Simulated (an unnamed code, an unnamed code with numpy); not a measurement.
# BAs: band edges against volume, part 2 of 2

Wanted: the band edges of BAs over a range of volumes. The cell was relaxed beforehand at this level; its volume lies 2.0 % over that of the starting entry.

unnamed code; DFT PBE, scalar-relativistic, plane waves, PAW.

So far, gap (eV): step 5 (effective masses, V/V0 1.06) 1.26; step 8 (V/V0 1.03) 1.23; step 11 (V/V0 0.97) 1.17; step 14 (V/V0 0.94) 1.14.

**17. Curvature at the band edges, V/V0 0.9**

Input file input.yaml:

```yaml
crystal:
  lattice:
    - [0.0, 2.3216585411, 2.3216585411]
    - [2.3216585411, 0.0, 2.3216585411]
    - [2.3216585411, 2.3216585411, 0.0]
  atoms:
    - { symbol: B, position: [0.0, 0.0, 0.0] }
    - { symbol: As, position: [0.75, 0.75, 0.75] }
kpoints:
  mp_grid: { grid: [10, 10, 10] }
hamiltonian:
  xc: pbe
scf:
  occupations: { method: gaussian, width: 0.01 }
  n_extra_bands: 8
output:
  eigenvalues: true
  eigenstates:
    kpoints:
      - [0.0, 0.403144362, 0.403144362]
      - [0.0, 0.40610039, 0.40610039]
      - [0.002956027, 0.403144362, 0.40610039]
      - [0.002956027, 0.40610039, 0.403144362]
      - [0.002090227, 0.40523459, 0.407324817]
      - [-0.002090227, 0.40523459, 0.403144362]
      - [0.002090227, 0.407324817, 0.40523459]
      - [-0.002090227, 0.403144362, 0.40523459]
      [... 98 more points cut here ...]
checkpoint:
  read: start.run
  write: ck
  compress: false
  write_wavefunctions: false
  write_every: 100000
```

On the command line:

```console
$ dft run input.yaml --threads 4 --pin off --max-ram 8192MiB --backend cpu --events-out ev --progress --plain --runs-dir out
```

Run time: 1.1 s. Hardware: 4 threads of Arm Neoverse V2, shared host; peak memory 0.29 GiB.

Principal masses from central differences at 0.008 and 0.03 1/Å; none where several bands meet, where no mass tensor could be fitted or where the gap at the point is too small for a parabola. Band extrema:

| band | point | k1 | k2 | k3 | valleys in the zone | degeneracy | E - E_VBM (eV) | direct gap there (eV) | m1 (m_e) | m2 (m_e) | m3 (m_e) | DOS mass of one valley (m_e) | conductivity mass (m_e) | non-parabolicity (1/eV) |
| --- | --- | --- | --- | --- | --- | --- | --- | --- | --- | --- | --- | --- | --- | --- |
| conduction | Γ-X 0.81 | 0 | 0.4031 | 0.4031 | 6 | 1 | 1.094 | 5.306 | 0.211 | 0.211 | 1.11 | 0.367 | 0.289 | - |
| valence | Γ | 0 | 0 | 0 | 1 | 3 | 0 | 3.394 | - | - | - | - | - | - |

At V/V0 = 0.9 the gap is 1.09 eV, from Γ to Γ–X at 0.81, against 1.14 eV (Γ to Γ–X at 0.80) at 0.94.

**18. Another volume, V/V0 0.85**

The cell differs from the one that the last finished run ended in (a 3.283 → 3.221 Å, b 3.283 → 3.221 Å, c 3.283 → 3.221 Å).

Input file input.yaml:

```yaml
crystal:
  lattice:
    - [0.0, 2.2778431629, 2.2778431629]
    - [2.2778431629, 0.0, 2.2778431629]
    - [2.2778431629, 2.2778431629, 0.0]
  atoms:
    - { symbol: B, position: [0.0, 0.0, 0.0] }
    - { symbol: As, position: [0.75, 0.75, 0.75] }
kpoints:
  mp_grid: { grid: [10, 10, 10] }
hamiltonian:
  xc: pbe
scf:
  occupations: { method: gaussian, width: 0.02 }
output:
  forces: true
  stress: true
  eigenvalues: true
```

It took 0.46 s on 4 threads; peak memory 0.29 GiB.

The run ends at a pressure of 29.72 GPa.

**19. Band mesh and path, band mesh 18×18×18, V/V0 0.85**

input.yaml, the sections that differ from step 18:

```yaml
kpoints:
  mp_grid: { grid: [10, 10, 10] }
  band_path:
    path:
      - [[0.0, 0.0, 0.0], [-0.5, -0.5, 0.0], [-0.375, -0.375, 0.25]]
      - [[-0.375, 0.0, 0.375], [0.0, 0.0, 0.0], [0.0, 0.0, 0.5], [-0.5, -0.25, 0.25], [-0.5, -0.5, 0.0]]
    npoints: 8
scf:
  occupations: { method: gaussian, width: 0.01 }
  n_extra_bands: 8
output:
  eigenvalues: true
  boltztrap: { nscf_kmesh: [18, 18, 18] }
checkpoint:
  read: start.run
  write: ck
  compress: false
  write_wavefunctions: false
  write_every: 100000
# crystal, hamiltonian: as in step 18
```

The job ended after 1.6 s (4 threads; peak memory 0.29 GiB; 5.6 s of CPU time).

Electronic bands along the path, in eV, zero at the Fermi level of the run; v1 is the highest filled band, c1 the lowest empty one:

| point | v3 | v2 | v1 | c1 | c2 | c3 |
| --- | --- | --- | --- | --- | --- | --- |
| Γ | -0.52 | -0.52 | -0.52 | 2.96 | 2.96 | 2.96 |
| halfway | -4.69 | -3.65 | -3.65 | 1.09 | 4.21 | 7.70 |
| X | -9.87 | -5.22 | -5.22 | 0.72 | 0.79 | 12.32 |
| halfway | -9.74 | -6.21 | -5.04 | 0.93 | 2.31 | 11.45 |
| U | -9.39 | -7.46 | -4.53 | 1.44 | 5.41 | 9.67 |
| jump to K | -9.39 | -7.46 | -4.53 | 1.44 | 5.41 | 9.67 |
| halfway | -6.02 | -4.88 | -1.80 | 4.01 | 4.76 | 5.86 |
| Γ | -0.52 | -0.52 | -0.52 | 2.96 | 2.96 | 2.96 |
| halfway | -5.94 | -1.83 | -1.83 | 3.32 | 4.47 | 4.47 |
| L | -10.41 | -2.59 | -2.59 | 3.06 | 4.44 | 4.44 |
| halfway | -9.77 | -5.61 | -4.08 | 3.62 | 4.72 | 7.79 |
| W | -9.24 | -6.92 | -6.59 | 4.77 | 6.25 | 6.62 |
| halfway | -9.61 | -6.09 | -5.98 | 2.33 | 2.60 | 10.28 |
| X | -9.87 | -5.22 | -5.22 | 0.72 | 0.79 | 12.32 |

On this path the gap is indirect, 1.05 eV, with the valence top at Γ and the conduction bottom between Γ and X. The least direct gap is 3.48 eV.

**20. Curvature at the band edges, V/V0 0.85**

input.yaml, the sections that differ from step 19:

```yaml
kpoints:
  mp_grid: { grid: [10, 10, 10] }
output:
  eigenvalues: true
  eigenstates:
    kpoints:
      - [0.0, 0.406451065, 0.406451065]
      - [0.0, 0.409351305, 0.409351305]
      - [0.00290024, 0.406451065, 0.409351305]
      - [0.00290024, 0.409351305, 0.406451065]
      - [0.002050779, 0.408501845, 0.410552624]
      - [-0.002050779, 0.408501845, 0.406451065]
      - [0.002050779, 0.410552624, 0.408501845]
      - [-0.002050779, 0.406451065, 0.408501845]
      [... 98 more points cut here ...]
# crystal, hamiltonian, scf, checkpoint: as in step 19
```

Elapsed: 1 s, on 4 threads; peak memory 0.28 GiB; 3.5 s of CPU time.

At V/V0 = 0.85 the gap is 1.03 eV, from Γ to Γ–X at 0.81, against 1.09 eV (Γ to Γ–X at 0.81) at 0.9.

**21. The series**

This step: DFT PBE, scalar-relativistic, plane waves, PAW (unnamed code with numpy post-processing).

Series, by row:

| V/V0 | pressure (GPa) | gap (eV) | VBM | CBM | electron conductivity mass (m_e) | hole conductivity mass (m_e) |
| --- | --- | --- | --- | --- | --- | --- |
| 1.06 | -6.78 | 1.259 | Γ | Γ-X 0.79 | 0.298 | 0.335 |
| 1.03 | -3.65 | 1.233 | Γ | Γ-X 0.79 | 0.297 | 0.313 |
| 0.97 | 4.26 | 1.174 | Γ | Γ-X 0.80 | 0.293 | 0.302 |
| 0.94 | 9.23 | 1.141 | Γ | Γ-X 0.80 | 0.291 | 0.298 |
| 0.9 | 17.18 | 1.094 | Γ | Γ-X 0.81 | 0.289 | 0.299 |
| 0.85 | 29.72 | 1.03 | Γ | Γ-X 0.81 | 0.287 | 0.3 |

Table of gap by pressure:

| pressure (GPa) | gap (eV) |
| --- | --- |
| -6.8 | 1.26 |
| -3.6 | 1.23 |
| 4.3 | 1.17 |
| 9.2 | 1.14 |
| 17.2 | 1.09 |
| 29.7 | 1.03 |

**22. Summary of results**

- V/V0, first and last: 1.06 and 0.85
- pressure (GPa), first and last: -6.78 and 29.72
- gap (eV), first and last: 1.259 and 1.030
- CBM, first and last: Γ-X 0.79 and Γ-X 0.81
- electron conductivity mass (m_e), first and last: 0.298 and 0.287
- hole conductivity mass (m_e), first and last: 0.335 and 0.3

What this shows: A parabola through the 4 points from -6.8 to 9.2 GPa with the conduction minimum at Γ–X gives a gap of 1.20 eV and a slope of -8 meV/GPa at zero pressure. The gap narrows with pressure over the whole range. A real crystal may change phase within this range. Semilocal functionals usually give gaps that are too small, and light masses that are too light along with them. Spin–orbit coupling is left out, which can shift and split bands of the heavier elements.

Computed beside measured:

```
              quantity  measured             PBE
lattice constant a (Å)    4.7741  4.809 (+0.7 %)
```

Measured values from arxiv:1906.04101 (2019).

How well it matches: The lattice constant a is off by +0.7 %: fair agreement. The grades are ours: good and fair within 0.7 and 1.5 % for the lattice constant a. Zero-point motion and thermal expansion (measured at up to 100 K) are not in the computed lattice constants. As a rule both would widen the computed cell, so the excess over experiment is if anything larger than shown.

[Launcher and loader lines and one remark on files are left out of these logs.]

[Logs are printed without paths, hosts, clocks, repeated set-up lines and the standing remarks that a program may print on its own settings, such as how far it seeks lower states.]

[Hosts, paths, dates, database ids (printed as entryN), source tags and the programs' standing remarks are cut or masked in the printed files.]
